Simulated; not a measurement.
**H_O (+1) in a 96-atom cell of SiO2 (P4_2/mnm)**

Wanted: the geometry of H_O at charge +1 in SiO2 (P4_2/mnm), and the states that it brings. We take a cell of 96 host atoms with 1 O taken out and 1 H put in.

Calculated with an electronic-structure code; plane-wave PAW DFT, r2SCAN; relaxation and single points of a defect supercell at fixed charge in a uniform background.

### Step 1. Set-up

The cell holds 96 atoms: 32 Si, 63 O and 1 H. Cell: a = 9.926 Å, b = 9.926 Å, c = 11.836 Å, α = 53.4°, β = 53.4°, γ = 73.2°. It derives from SiO2 (space group P4_2/mnm). Nearest the centre at fractional (0.528, 0.722, 0.375): H81 at 0.00 Å, Si74 at 1.76 Å, Si85 at 1.76 Å, Si28 at 1.81 Å, O83 at 2.30 Å, O44 at 2.53 Å, O53 at 2.53 Å, O30 at 2.53 Å. The cell carries charge +1.

The host's dielectric constants go in as inputs: (3.41, 3.41, 3.58) for the electrons alone, (11.60, 11.60, 9.01) with the ions, computed on the host (DFPT, PBEsol, on the r2SCAN cell), and a cell off the functional's own equilibrium shifts the ionic part.

The cell's shortest repeat is 9.9 Å.

### Step 2. Relaxation, r2SCAN

Each atom starts 0.05 Å or so off its site in a random direction: a symmetric start keeps its symmetry, and would miss off-centre moves and Jahn–Teller distortions. Forces are taken at one point at (¼, ¼, ¼). The cell holds 1 electron fewer than the neutral one, with a uniform background that keeps it neutral on the whole.

Input file qp1.relax/input.yaml:

```yaml
crystal:
  lattice:
    - [0.0, 4.18479536, 2.66840475]
    - [4.18479536, 0.0, 2.66840475]
    - [4.18479536, 4.18479536, 0.0]
  atoms:
    - { symbol: Si, position: [0.0, 0.0, 0.0] }
    - { symbol: Si, position: [0.5, 0.5, 0.5] }
    - { symbol: Si, position: [0.25, 0.25, 0.25] }
    - { symbol: Si, position: [0.75, 0.75, 0.75] }
    - { symbol: O, position: [0.0, 0.0, 0.30610335] }
    - { symbol: O, position: [0.5, 0.5, 0.80610335] }
    - { symbol: O, position: [0.0, 0.0, 0.69389665] }
    - { symbol: O, position: [0.5, 0.5, 0.19389665] }
    - { symbol: O, position: [0.05610335, 0.44389665, 0.75] }
    - { symbol: O, position: [0.55610335, 0.94389665, 0.25] }
    - { symbol: O, position: [0.44389665, 0.05610335, 0.75] }
    - { symbol: O, position: [0.94389665, 0.55610335, 0.25] }
  supercell: [2, 2, 2]
  defects: [{ substitution: { at: 80, symbol: H } }]
total_charge: 1
basis:
  ecutwfc: 500
  xc_grid: 2
hamiltonian:
  xc: r2scan
  pseudopotentials: { kind: paw, paw: { folder: soft_1 } }
kpoints:
  mp_grid: { grid: [1, 1, 1], shift: [0.25, 0.25, 0.25] }
scf:
  occupations: { method: fixed }
  max_iter: 60
output:
  forces: true
  charged_corrections: { epsilon: [3.41, 3.41, 3.58], static_epsilon: [11.6, 11.6, 9.01] }
relax:
  f_tol: 0.02
  max_steps: 80
  random_displacement: { amplitude: 0.05, seed: 786 }
checkpoint:
  write: "../qp1.relax.run"
  compress: false
  write_wavefunctions: true
  write_every: 100000
```

The run is started by

```console
> dft run input.yaml --threads 8 --pin off --max-ram 22609MiB --backend cpu --events-out ev --progress --plain --runs-dir out
```

Numbers of over 12 decimals in the logs are rounded to 6 here.

The log of the run:

```text
[... repeated set-up lines and file paths are left out, and long positions are rounded to six places ...]
Engine: dft, aarch64-unknown-linux-gnu
Pseudopotentials: kind: paw
Pseudopotential: Si, paw, valence charge 4, recommended cutoff 500 eV (meta_gga), soft_1/Si.paw
Pseudopotential: O, paw, valence charge 6, recommended cutoff 500 eV (meta_gga), soft_1/O.paw
Pseudopotential: H, paw, valence charge 1, recommended cutoff 500 eV (meta_gga), soft_1/H.paw
Functional definition: r2SCAN
  parameter k0 = 0.174
  parameter k1 = 0.065
  parameter a1 = 4.9479
  exchange = r2scan_x(k0 = k0, k1 = k1, a1 = a1)
  correlation = r2scan_c
Crystal: 96 atoms, lattice volume = 747.688 Å³
Basis set: ecut = 500 eV, 18959 PW (Γ), exchange–correlation on 150×150×180 points (8 copies of the dense FFT grid, shifted against one another)
Bands: 349, of which v1, the nominal top of the filled ones, is band 253 counted from 1 (252 counted from 0)
Symmetry: 1 space group operations
k-points: 1
Non-local potential: Si, projectors of the file, l = 0: 2, l = 1: 2, l = 2: 1
Non-local potential: O, projectors of the file, l = 0: 2, l = 1: 2, l = 2: 1
Non-local potential: H, projectors of the file, l = 0: 2, l = 1: 1
PAW form: soft (Blöchl's): semilocal exchange-correlation on the pseudo side does not see the compensation charge
PAW frozen core: Si, regenerated for the run's functional (the file was generated under x = pbe(κ = 0.804, μ = 0.219515), c = pbe(β = 0.066725))
PAW frozen core: O, regenerated for the run's functional (the file was generated under x = pbe(κ = 0.804, μ = 0.219515), c = pbe(β = 0.066725))
PAW one-centre angular grid: Si, 302 points (default); XC on 160 Gauss nodes
PAW one-centre angular grid: O, 302 points (default); XC on 160 Gauss nodes
PAW one-centre angular grid: H, 302 points (default); XC on 160 Gauss nodes
Initial density: superposition of atomic densities (chi_scale 0.1, normalization cell, long waves kept (reshape's long-wave potential 0.25 eV rms))
Initial wavefunctions: pseudopotential atomic-orbital guess
Functional: x = r2scan, c = r2scan; τ floored in thin density (d = 2e-4 eV/Å³)
SCF iter   1: F=—  HF=-56422.182161 eV  |F-HF|=—  |Δ(HF+E_count)|=         —  Δρ=1.51e-1  dr2=1.41e2  dr2_τ=1.79e1  ethr=3.10e-3  ⟨swp⟩=5.0  Hψ=1131  notcnv=0  defer=93
preconditioner: auto → Resta (q_TF=auto, 2.556 Å⁻¹)  ε∞=3.1  [insulator: Δε(μ)=5.540 eV  Ē_g=20.881 eV  n_scr=200 (ndim 8)  ℏωp=30.5 eV  f_vac=0.000  ε∞_Penn≈3.1]
SCF iter   2: F=—  HF=-56397.586429 eV  |F-HF|=—  |Δ(HF+E_count)|=    2.46e1  Δρ=5.21e-2  dr2=1.08e1  dr2_τ=2.53e0  ethr=3.10e-3  ⟨swp⟩=4.0  Hψ=804  notcnv=0  defer=94
SCF iter   3: F=—  HF=-56401.374105 eV  |F-HF|=—  |Δ(HF+E_count)|=    3.79e0  Δρ=2.48e-2  dr2=2.06e0  dr2_τ=1.71e-1  ethr=2.13e-3  ⟨swp⟩=3.0  Hψ=448  notcnv=0  defer=94
SCF iter   4: F=—  HF=-56401.861896 eV  |F-HF|=—  |Δ(HF+E_count)|=   4.88e-1  Δρ=2.84e-3  dr2=3.79e-2  dr2_τ=5.66e-3  ethr=4.08e-4  ⟨swp⟩=3.0  Hψ=451  notcnv=0  defer=94
SCF iter   5: F=—  HF=-56401.857810 eV  |F-HF|=—  |Δ(HF+E_count)|=   4.09e-3  Δρ=7.57e-4  dr2=2.51e-3  dr2_τ=4.80e-4  ethr=7.49e-6  ⟨swp⟩=3.0  Hψ=512  notcnv=0  defer=94
SCF iter   6: F=—  HF=-56401.858309 eV  |F-HF|=—  |Δ(HF+E_count)|=   4.98e-4  Δρ=1.84e-4  dr2=2.09e-4  dr2_τ=1.78e-5  ethr=4.96e-7  ⟨swp⟩=2.0  Hψ=539  notcnv=0  defer=94
SCF iter   7: F=-56401.858302 eV  HF=-56401.858303 eV  |F-HF|=1.32e-6  |Δ(HF+E_count)|=   5.86e-6  Δρ=3.45e-5  dr2=4.76e-6  dr2_τ=7.28e-7  ethr=1.98e-9  ⟨swp⟩=3.0  Hψ=1367  notcnv=0
SCF 1 converged in 7 iterations: F = -56401.858302 eV  dr2 = 4.76e-6
  greatest PAW one-centre occupation: 0.870 electrons in one spin orbital (limit 2), on the O atom at site 30 (counted from 0), in its partial waves of l = 0
relax step   1: F+E_penalty+E_count = -56401.85830160 eV  Δ(F+E_penalty+E_count) = +0.000e0 eV  max|allowed force component| = 3.892e0 eV/Å  Δτ_max = 0.0000 Å  (7 SCF iters, dr2 threshold 1.00e-5 eV, accepted)
[... the SCF cycles and remarks between the steps are left out from here to the last step ...]
relax step   2: F+E_penalty+E_count = -56404.50647676 eV  Δ(F+E_penalty+E_count) = -2.648e0 eV  max|allowed force component| = 2.212e0 eV/Å  Δτ_max = 0.0876 Å  (6 SCF iters, dr2 threshold 1.00e-4 eV, accepted)
relax step   3: F+E_penalty+E_count = -56405.90037699 eV  Δ(F+E_penalty+E_count) = -1.394e0 eV  max|allowed force component| = 7.195e-1 eV/Å  Δτ_max = 0.0958 Å  (6 SCF iters, dr2 threshold 1.00e-4 eV, accepted)
relax step   4: F+E_penalty+E_count = -56406.06045094 eV  Δ(F+E_penalty+E_count) = -1.601e-1 eV  max|allowed force component| = 1.197e-1 eV/Å  Δτ_max = 0.0382 Å  (5 SCF iters, dr2 threshold 5.48e-5 eV, accepted)
relax step   5: F+E_penalty+E_count = -56406.06730199 eV  Δ(F+E_penalty+E_count) = -6.851e-3 eV  max|allowed force component| = 2.725e-2 eV/Å  Δτ_max = 0.0234 Å  (5 SCF iters, dr2 threshold 8.96e-7 eV, accepted)
SCF iter   1: F=—  HF=-56406.066749 eV  |F-HF|=—  |Δ(HF+E_count)|=         —  Δρ=1.47e-4  dr2=1.18e-4  dr2_τ=7.13e-4  ethr=2.33e-7  ⟨swp⟩=4.0  Hψ=682  notcnv=0  defer=94
SCF iter   2: F=—  HF=-56406.066782 eV  |F-HF|=—  |Δ(HF+E_count)|=   3.22e-5  Δρ=8.23e-5  dr2=3.67e-5  dr2_τ=1.25e-6  ethr=2.34e-8  ⟨swp⟩=2.0  Hψ=540  notcnv=0  defer=92
SCF iter   3: F=—  HF=-56406.067459 eV  |F-HF|=—  |Δ(HF+E_count)|=   6.78e-4  Δρ=1.77e-5  dr2=1.17e-6  dr2_τ=2.86e-7  ethr=7.26e-9  ⟨swp⟩=2.0  Hψ=493  notcnv=0  defer=92
SCF iter   4: F=—  HF=-56406.067459 eV  |F-HF|=—  |Δ(HF+E_count)|=   1.39e-7  Δρ=7.22e-6  dr2=1.81e-7  dr2_τ=1.93e-8  ethr=2.31e-10  ⟨swp⟩=2.0  Hψ=509  notcnv=0  defer=92
SCF iter   5: F=-56406.067460 eV  HF=-56406.067460 eV  |F-HF|=1.70e-8  |Δ(HF+E_count)|=   7.17e-8  Δρ=2.34e-6  dr2=2.75e-8  dr2_τ=5.32e-9  ethr=1.98e-11  ⟨swp⟩=4.0  Hψ=1048  notcnv=0
SCF 6 converged in 5 iterations: F = -56406.067460 eV  dr2 = 2.75e-8
relax step   6: F+E_penalty+E_count = -56406.06745951 eV  Δ(F+E_penalty+E_count) = -1.575e-4 eV  max|allowed force component| = 4.286e-3 eV/Å  Δτ_max = 0.0018 Å  (5 SCF iters, accepted)
NSCF: frozen V_eff on 1 k-points
the band table was solved once a step of the walk had ended and its energy, with any forces and stress, was formed, with the checks that follow a solve (1826 applications of the Hamiltonian). They found nothing against the state; [...]
iter 1 solved again at ethr=5.45e-12 eV; its pass at ethr=3.10e-3 eV (dr2=2.76e-8 eV) is discarded
SCF iter   1: F=—  HF=-56406.067460 eV  |F-HF|=—  |Δ(HF+E_count)|=         —  Δρ=2.34e-6  dr2=2.75e-8  dr2_τ=5.32e-9  ethr=5.45e-12  ⟨swp⟩=1.0  Hψ=971  notcnv=0
SCF iter   2: F=-56406.067460 eV  HF=-56406.067460 eV  |F-HF|=1.15e-9  |Δ(HF+E_count)|=   4.86e-9  Δρ=7.42e-7  dr2=3.15e-9  dr2_τ=3.88e-10  ethr=5.44e-12  ⟨swp⟩=4.0  Hψ=832  notcnv=0
SCF 7 converged in 2 iterations: F = -56406.067460 eV  dr2 = 3.15e-9
NSCF: frozen V_eff on 1 k-points
the band table was solved once a step of the walk had ended and its energy, with any forces and stress, was formed, with the checks that follow a solve (1126 applications of the Hamiltonian). They found nothing against the state; [...]
SCF converged after 2 iterations
Free energy (F): -56406.067460 eV
Harris-Foulkes:  -56406.067460 eV  (|F-HF|=1.15e-9)
Internal energy: -56406.067460 eV  (E = F + TS)
E sigma→0 (E₀):  -56406.067460 eV
Fermi energy:    9.854808 eV
--- Per-component energies (eV) ---
  E_band       = 610.362011
  E_kinetic    = 12514.264019
  E_local      = -19416.129240  (includes V_loc(G=0)·N_el)
  E_nonlocal   = 3871.073358
  E_hartree    = 7187.302331
  E_xc         = -6277.991329
  E_vxc        = -8249.266353  (∫ρ·V_xc dr)
  E_paw        = -27031.941845  (= ΣΔE_a)
  E_vpaw       = -2974.605721  (= ΣTr[D̂ρ^β])
  E_aug_tail   = 0.019738  (compensation charges beyond the density's cutoff)
  E_vtau       = 490.401422  (kinetic-family band-sum trace: ∫τ·v_τ [+ j·A + Jᵃ·Aᵃ] dr)
  E_ewald      = -27248.206342
  E_core_change = -4.458150  (= ΣΔE_core)
  E_smearing   = -0.000000  (= −TS)
  E_closure    = -0.000000  (closes the sum)
  E_deformation_potential = 19.114578  (in the stress; not in F)
  Σ components = -56406.067460   (vs F -56406.067460, Δ=0.00e0)
--- Forces (eV/Å), atoms counted from 1 ---
  atom   1  Si    -0.00134179    -0.00013230    -0.00079265
  atom   2  Si     0.00198151    -0.00257455     0.00125253
  [... 25 atoms left out ...]
  atom  28  Si    -0.00426765     0.00339527    -0.00228002
  [... 1 atom left out ...]
  atom  30  O      0.00129767    -0.00051452     0.00047981
  [... 22 atoms left out ...]
  atom  53  O      0.00155789     0.00229155    -0.00110991
  [... 20 atoms left out ...]
  atom  74  Si    -0.00208861    -0.00083737    -0.00036267
  [... 3 atoms left out ...]
  atom  78  O      0.00182580    -0.00059579     0.00136157
  atom  79  O      0.00008262     0.00018406    -0.00191423
  atom  80  O     -0.00247787    -0.00115703     0.00277546
  atom  81  H     -0.00145999     0.00373290     0.00055981
  [... 1 atom left out ...]
  atom  83  O     -0.00038244     0.00110106    -0.00100925
  [... 1 atom left out ...]
  atom  85  Si    -0.00267229     0.00046208     0.00121841
  [... 11 atoms left out ...]
  max |Σ_I F_I| component: 6.20e-3 eV/Å
--- Charged-cell corrections in eV (Makov–Payne, q = +1.000 e, ε = [11.600, 11.600, 9.010]) ---
  F (periodic)     = -56406.067460  (uncorrected; the corrections below are reported, never added to it)
  E_corr1          = +0.214881  (monopole, q²α_M/2ε̄L, of the cell on which ε is isotropic)
  F Makov-Payne    = -56405.852579  (F + E_corr1; no measured alignment; for a localised charge, not one spread in a band: unchecked)
  no potential alignment in this run, which stands beside a crystal: run the host's input off dft write-host-input, and read the two finished runs by dft place-levels (neither reads a slab, a wire or a sheet, whose cell leaves a vacuum)
--- Band table (eV) ---
  k-point 0: bands = ["-13.4027", "-12.7310", "-12.5474", "-12.4487", [... 341 left out ...] "23.7881", "23.8206", "23.8524", "23.8909"]
--- Relaxed structure (6 steps of the walk, 6 accepted, 0 SCFs on fresh bases) ---
  F+E_penalty+E_count = -56406.06745951 eV   max|allowed force component| = 4.286e-3 eV/Å
  atoms:
    - { symbol: Si, position: [0.000738, 0.001375, -0.001120] }
    - { symbol: Si, position: [0.248253, 0.255959, 0.247820] }
    [... 25 atoms left out ...]
    - { symbol: Si, position: [0.357104, 0.893436, 0.374648] }
    [... 1 atom left out ...]
    - { symbol: O, position: [0.255415, 0.752171, 0.400694] }
    [... 22 atoms left out ...]
    - { symbol: O, position: [0.498574, -0.005248, 0.157721] }
    [... 20 atoms left out ...]
    - { symbol: Si, position: [0.758743, 0.747337, 0.246895] }
    [... 3 atoms left out ...]
    - { symbol: O, position: [0.747240, 0.750002, 0.402213] }
    - { symbol: O, position: [0.500515, 0.503282, 0.347115] }
    - { symbol: O, position: [0.747328, 0.749877, 0.100526] }
    - { symbol: H, position: [0.538272, 0.712238, 0.374638] }
    [... 1 atom left out ...]
    - { symbol: O, position: [0.722332, 0.528181, 0.374668] }
    [... 1 atom left out ...]
    - { symbol: Si, position: [0.503178, 0.491737, 0.502464] }
    [... 11 atoms left out ...]
```

Elapsed: 74 s, on 8 threads of Arm Neoverse V2, shared host; peak memory 2.4 GiB.

Step by step:

```
step  energy less that of the first step (eV)  largest force component (eV/Å)
   1                                   0.0000                          3.8923
   2                                  -2.6482                          2.2120
   3                                  -4.0421                          0.7195
   4                                  -4.2021                          0.1197
   5                                  -4.2090                          0.0272
   6                                  -4.2092                          0.0043
```

The atoms that moved most (Å, from the sites as typed, ahead of the random displacement, the mean shift of all atoms taken out):

```
atom      dx      dy      dz  length
Si28   0.149  -0.149   0.000   0.211
 H81  -0.086   0.086   0.000   0.122
Si85  -0.051   0.050  -0.030   0.077
Si74  -0.050   0.050   0.030   0.077
 O11   0.049  -0.049   0.000   0.069
 O44  -0.031   0.007   0.039   0.050
 O53  -0.007   0.030  -0.038   0.049
 O30  -0.004   0.029   0.038   0.048
```

The largest force component ends at 0.0043 eV/Å, within the tolerance of 0.02 eV/Å. The energy fell by 4.21 eV, counted from the randomly displaced start.

Neighbours of H81 at the end:

```
atom  distance (Å)
Si74         1.750
Si85         1.751
Si28         2.145
 O83         2.179
 O80         2.439
 O79         2.439
 O89         2.439
 O78         2.440
```

(Part 1 of 2 ends here.)

[Logs are printed without paths, hosts, clocks, repeated set-up lines and the standing remarks that a program may print on its own settings, such as how far it seeks lower states.]

[Hosts, paths, dates, database ids (printed as entryN), source tags and the programs' standing remarks are cut or masked in the printed files.]

[A defect's name tells the site on which it was built; relaxed atoms can leave that site.]

[For some hosts the program warned that the k-mesh of the response run may be too coarse for force constants and the static dielectric constant; such warnings are not shown here.]
